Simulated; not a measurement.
# Charge state +1 of Cd_Al in AlN (F-43m), part 2 of 2

One charge state (+1) of a substitutional impurity in AlN (F-43m), run in a cell of 54 host atoms with 1 Al taken out and 1 Cd put in.

Plane-wave PAW DFT, r2SCAN; relaxation and single points of a defect supercell at fixed charge in a uniform background.

So far: Starting point; Relaxation, r2SCAN.

### 3. Single point

Level of this step: plane-wave PAW DFT, r2SCAN; single point of a charged defect supercell on the structure relaxed with r2SCAN; PAW set soft_1.

The relaxed structure is kept and the sampling changed to a 2×2×2 shifted mesh. This run also reports how far each state near the gap is spread, and the spin density at the nuclei.

The sampling is now a 2×2×2 shifted mesh.

The input, qp1_M2.point/input.yaml:

```yaml
crystal:
  checkpoint: "../qp1_M2.relax.run"
  host: checkpoint
total_charge: 1
basis:
  ecutwfc: 500
  xc_grid: 2
hamiltonian:
  xc: r2scan
  pseudopotentials: { kind: paw, paw: { folder: soft_1 } }
kpoints:
  mp_grid: { grid: [2, 2, 2], shift: [0.5, 0.5, 0.5] }
magnetization:
  spin_polarized: true
  initial_magnetization: 2
  spin_locking: { lock_magnetization: hard }
scf:
  occupations: { method: fermi_dirac, width: 0.01 }
  max_iter: 100
output:
  forces: true
  eigenvalues: true
  charged_corrections:
    epsilon: 4.64
    static_epsilon: 8.51
    defect_position: [0.333333, 0.666667, 0.666667]
  eigenstates: { localisation: true }
  populations: true
  efg: {}
checkpoint:
  read: "../qp1_M2.relax.run"
  write: "../qp1_M2.point.run"
  compress: false
  write_wavefunctions: false
  write_every: 100000
```

Command:

```
$ dft run input.yaml --threads 4 --pin off --max-ram 7536MiB --backend cpu --events-out ev --progress --plain --runs-dir out
```

Numbers of over 12 decimals in the logs are rounded to 6 here.

The log of the run:

```text
[...]
crystal.checkpoint: the structure is that of <dir>, a `relax` run, at its step 6: its result, under r2scan at a charge of 1 e; 54 atoms read, 0 with a starting moment; crystal.structure_sha256 for this input is
Cd: output.efg is read without spin–orbit coupling, which moves field gradients at and beside such atoms by some per cent and up to a factor of two; PAW files take it under magnetization.noncollinear and magnetization.spin_orbit
[...]
Crystal: 54 atoms, lattice volume = 563.102 Å³
Basis set: ecut = 500 eV, 14331 PW (Γ), exchange–correlation on 144×144×144 points (8 copies of the dense FFT grid, shifted against one another)
Bands: 171, of which v1, the nominal top of the filled ones, is band 116 counted from 1 (115 counted from 0)
Symmetry: 1 space group operations
[...]
k-points: 4 of 8 (time reversal used)
[...]
Stability of the state it starts from, as read at its close in the collinear treatment: not read, because the mixer in use, unlike msr1, does not test its closes by its own steps (another_mixer); its run was given moments
Starting moments: Σ|m| = 2 μB on 54 of 54 sites; this step starts from the density that it was given
[...]
SCF iter  12: F=-32796.786720 eV  HF=-32796.786720 eV  |F-HF|=5.52e-9  |Δ(HF+E_count)|=   2.81e-8  Δρ=1.30e-6 (↑1.30e-6 ↓1.26e-6)  dr2=2.15e-8  dr2_τ=3.89e-10  dr2_m=5.08e-10  M=2.000 μB ∫|m|=2.183 μB  ethr=3.58e-11  ⟨swp⟩=3.0  Hψ=3138  notcnv=0
SCF 1 converged in 12 iterations: F = -32796.786720 eV  dr2 = 2.15e-8
[...]
this state was not tested for a lower state beside it, because the mixer in use, unlike msr1, does not test its closes by its own steps (another_mixer; see scf.mixing.algorithm and scf.lower_state_search)
SCF converged after 12 iterations
Magnetization: 2.0000 μB (117.0000 up, 115.0000 down)
Absolute magnetization: 2.1903 μB (∫|ρ↑−ρ↓|, with the PAW one-centre terms)
[...]
Per-site moments (μB) at R_I (Å): [(-1.9673985933168064e-5, 0.779761), (0.000408928, 0.777916), (-1.2838870638105326e-5, 0.778663), [... 51 left out ...]
Free energy (F): -32796.786720 eV
[...]
Internal energy: -32796.786719 eV  (E = F + TS)
E sigma→0 (E₀):  -32796.786719 eV
Entropy (-TS):   -0.000000 eV (-0.000 meV/atom)
Fermi energy:    7.387663 (↑ 9.288732, ↓ 7.387663) eV
[...]
--- Forces (eV/Å), atoms counted from 1 ---
  atom   1  Al     0.08667933     0.00324726     0.00467118
  atom   2  N     -0.11247578    -0.05917776    -0.06040440
  [... 15 atoms left out ...]
  atom  18  N      0.05188299     0.19158428     0.19361474
  [... 4 atoms left out ...]
  atom  23  Al     0.21288136    -0.52718068     0.21381152
  [... 1 atom left out ...]
  atom  25  Al    -0.32190040    -0.05049087     0.00445967
  [... 4 atoms left out ...]
  atom  30  N      0.19188659     0.04430514     0.19724934
  atom  31  Al     0.21633090     0.21562371    -0.52928634
  [... 2 atoms left out ...]
  atom  34  N      0.19217063     0.19531094     0.05545696
  atom  35  Cd    -0.43002377    -0.42574714    -0.44067264
  atom  36  N      0.20671575     0.20044200     0.21034986
  [... 10 atoms left out ...]
  atom  47  Al     0.00911873    -0.05388019    -0.32086383
  [... 5 atoms left out ...]
  atom  53  Al    -0.52690222     0.21484311     0.21553061
  [... 1 atom left out ...]
  max |Σ_I F_I| component: 3.46e-2 eV/Å
--- PAW observables at the nuclei: V_zz in 10²¹ V/m², potentials from the cell's mean, atoms counted from 1 ---
  [... 34 lines on atoms farther from the defect left out ...]
  atom  18  N  V_zz =    +6.573975   η = 0.0265   by run symmetry: allowed
            electrostatic potential = -516.296992 V   contact ρ = 1412.923409 e/Å³   contact ρ_s (e/Å³): all electrons +0.350290, valence +0.779396
  [... 8 lines on atoms farther from the defect left out ...]
  atom  23  Al V_zz =    -0.745952   η = 0.0346   by run symmetry: allowed
[...]
atom  25  Al V_zz =    +1.219075   η = 0.3686   by run symmetry: allowed
[...]
atom  30  N  V_zz =    +6.593291   η = 0.0259   by run symmetry: allowed
[...]
atom  31  Al V_zz =    -0.749228   η = 0.0404   by run symmetry: allowed
[...]
atom  34  N  V_zz =    +6.562622   η = 0.0269   by run symmetry: allowed
[...]
atom  35  Cd V_zz =    -6.625774   η = 0.0263   by run symmetry: allowed
[...]
atom  36  N  V_zz =    +4.837409   η = 0.0009   by run symmetry: allowed
[...]
atom  47  Al V_zz =    +1.217411   η = 0.3684   by run symmetry: allowed
[...]
atom  53  Al V_zz =    -0.744954   η = 0.0352   by run symmetry: allowed
[...]
--- Charged-cell corrections in eV (Makov–Payne, q = +1.000 e, ε = 4.640 of the electrons, 8.510 with the ions) ---
[...]
E_corr1          = +0.542727  (monopole, q²α_M/2εL)
  F Makov-Payne    = n/a  (the rows are of the electrons' constant alone; dft place-levels tells what screens the charge)
[...]
--- Band table (eV; the first three rows and the last of 8) ---
[...]
[... further k-points left out ...]
--- Löwdin populations: 54 sites ---
  site symbol       q [e]    m [muB]
     0     Al      1.8761    -0.0002
     1      N      6.0388     0.0006
  [... 15 atoms left out ...]
    17      N      5.9594     0.4244
  [... 4 atoms left out ...]
    22     Al      1.9013    -0.0097
  [... 1 atom left out ...]
    24     Al      1.9060    -0.0158
  [... 4 atoms left out ...]
    29      N      5.9587     0.4258
    30     Al      1.9011    -0.0097
  [... 2 atoms left out ...]
    33      N      5.9598     0.4234
    34     Cd     18.4266     0.0289
    35      N      6.0405     0.2697
  [... 10 atoms left out ...]
    46     Al      1.9061    -0.0157
  [... 5 atoms left out ...]
    52     Al      1.9012    -0.0097
  [... 1 atom left out ...]
  spilling = 0.007702 (of n_electrons = 232.000000)
```

The job ended after 2.1 min (4 threads of Arm Neoverse V1, shared host; peak memory 3.1 GiB).

Under r2SCAN at a 2×2×2 shifted mesh the largest force component on this structure is 0.53 eV/Å, so it isn't at rest in these settings.

From eigenstates.tsv, first k-point; energies on the run's zero. The participation number counts the atoms that a state is spread over, of 54; bands count from 0.

```tsv
spin	band	energy (eV)	occupation	participation	largest share on	share
down	109	6.729	1.00	30.0	N28	0.06
down	110	6.729	1.00	29.6	N16	0.06
down	111	6.731	1.00	22.5	N20	0.10
down	112	6.921	1.00	26.3	N38	0.07
down	113	6.921	1.00	26.3	N38	0.07
down	114	7.269	1.00	6.2	N36	0.35
down	115	7.920	0.00	5.9	N34	0.30
down	116	7.922	0.00	5.9	N30	0.35
down	117	12.097	0.00	43.3	Cd35	0.06
down	118	12.293	0.00	51.3	N10	0.03
down	119	12.319	0.00	48.5	Al9	0.03
up	111	6.669	1.00	25.6	N16	0.09
up	112	6.691	1.00	10.9	N36	0.25
up	113	6.859	1.00	24.0	N10	0.08
up	114	6.860	1.00	24.0	N10	0.08
up	115	7.053	1.00	12.9	N30	0.16
up	116	7.054	1.00	12.9	N34	0.19
up	117	11.927	0.00	30.1	Cd35	0.11
up	118	12.245	0.00	49.3	N10	0.03
up	119	12.305	0.00	48.6	Al9	0.03
up	120	12.305	0.00	48.6	Al9	0.03
up	121	13.013	0.00	46.4	Al15	0.03
```

Under r2SCAN at the first k-point of a 2×2×2 shifted mesh, the highest filled state is spin down, spread over 6 of 54 atoms, and the lowest empty one, 0.65 eV above it, is spin down, spread over 6 of 54 atoms.

Valence electrons by atom (Löwdin), nearest atoms first, with the excess over far atoms of the same element, which can also hold differences between inequivalent host sites (the log counts sites from 0):

```tsv
atom	distance from the centre (Å)	electrons	excess
Cd35	0.04	18.427	-
N36	2.13	6.041	0.009
N30	2.15	5.959	-0.073
N18	2.16	5.959	-0.072
N34	2.16	5.960	-0.072
Al31	3.12	1.901	0.029
Al53	3.13	1.901	0.029
Al23	3.13	1.901	0.029
```

The largest moments in the atoms' spheres: N30 0.29, N18 0.29, N34 0.29, N36 0.18, Cd35 0.09, N20 0.08 μB.

Contact couplings A = (2/3) μ0 ge μB gN μN ρs / (2S h), for each element's most abundant magnetic isotope:

```tsv
atom	isotope	distance from the centre (Å)	contact spin density (e/Å³)	A (MHz)
Cd35	111Cd	0.04	-6.19	437.0
Al25	27Al	3.13	-0.114	-9.8
Al47	27Al	3.13	-0.114	-9.8
Al13	27Al	3.13	-0.114	-9.8
Al5	27Al	3.14	-0.113	-9.8
Al51	27Al	3.14	-0.113	-9.8
Al21	27Al	3.14	-0.113	-9.8
N30	14N	2.15	0.352	8.4
N18	14N	2.16	0.350	8.4
N34	14N	2.16	0.350	8.4
```

From the caveats of place-levels on the r2SCAN run of this state at a 2×2×2 shifted mesh, each cut to its opening words:

- charge +1 (2 μB): its alignment with the host at atomic sites is doubtful: the mean over the far sites moves by -0.0827 eV from their farther parts to their nearer, more than [...]
- charge +1 (2 μB): the host's ions (past the first shell or, of a walk that freed a part, those that it held) aren't shown at rest: they stand up to 0.069 Å off their sites, 1.77 [...]
- charge +1 (2 μB): flagged: stability check not made

### 4. Outcome

| Item | Value |
| --- | --- |
| charge | +1 |
| total moment | 2.00 μB, locked in the input |
| energy gained in the first finished relaxation of this state as set up | 4.56 eV, from the randomly displaced start |
| largest displacement from the ideal sites | 0.27 Å |
| neighbours of Cd35 | N 2.09, N 2.17, N 2.17, N 2.17, Al 3.10, Al 3.10, Al 3.10, Al 3.13, Al 3.13, Al 3.14, Al 3.14, Al 3.14, Al 3.14 Å |
| correction by place-levels, image charge and alignment (r2SCAN) | 0.59 eV |
| move of Cd35 off its site | 0.03 Å |
| highest filled state at the first k-point | spin down, spread over 6 of 54 atoms |
| lowest empty state at the first k-point | 0.65 eV above it, spin down, spread over 6 of 54 atoms |
| largest moment in an atom's sphere | 0.29 μB on N30; 2 others come within a tenth of that |

What this shows: At charge +1 the cell relaxes by 4.56 eV from its start (a figure that depends in part on that start) in its first finished relaxation; after the last one (r2SCAN) atoms stand up to 0.27 Å from the ideal sites; at the first k-point the highest filled state is spread over 6 of 54 atoms and the lowest empty one lies 0.65 eV above it. place-levels (r2SCAN) holds charge +1 at 2 μB (lowest) and 0 μB (0.22 eV over the lowest), and puts (+1/0) at 0.30 eV above the valence top, with a gap of 3.92 eV. The energy fell by 4.561 eV from the randomly displaced start; against the sites as typed, N34 ends farthest off, by 0.27 Å, once the mean shift is taken out. Against a neutral run at the same places, place-levels reads the difference in charge as narrow (1.06 Å where it is widest against the cell, wide from 1.31 Å); the carrier so read can be that of either run. What this leaves open: r2SCAN makes the gap too small and tends to spread out bound carriers; spin–orbit coupling, which can matter with heavy atoms, is left out; force components of up to 0.53 eV/Å remain in a run at the final settings.

[Logs are printed without paths, hosts, clocks, repeated set-up lines and the standing remarks that a program may print on its own settings, such as how far it seeks lower states.]

[Hosts, paths, dates, database ids (printed as entryN), source tags and the programs' standing remarks are cut or masked in the printed files.]

[A defect's name tells the site on which it was built; relaxed atoms can leave that site.]

[For some hosts the program warned that the k-mesh of the response run may be too coarse for force constants and the static dielectric constant; such warnings are not shown here.]
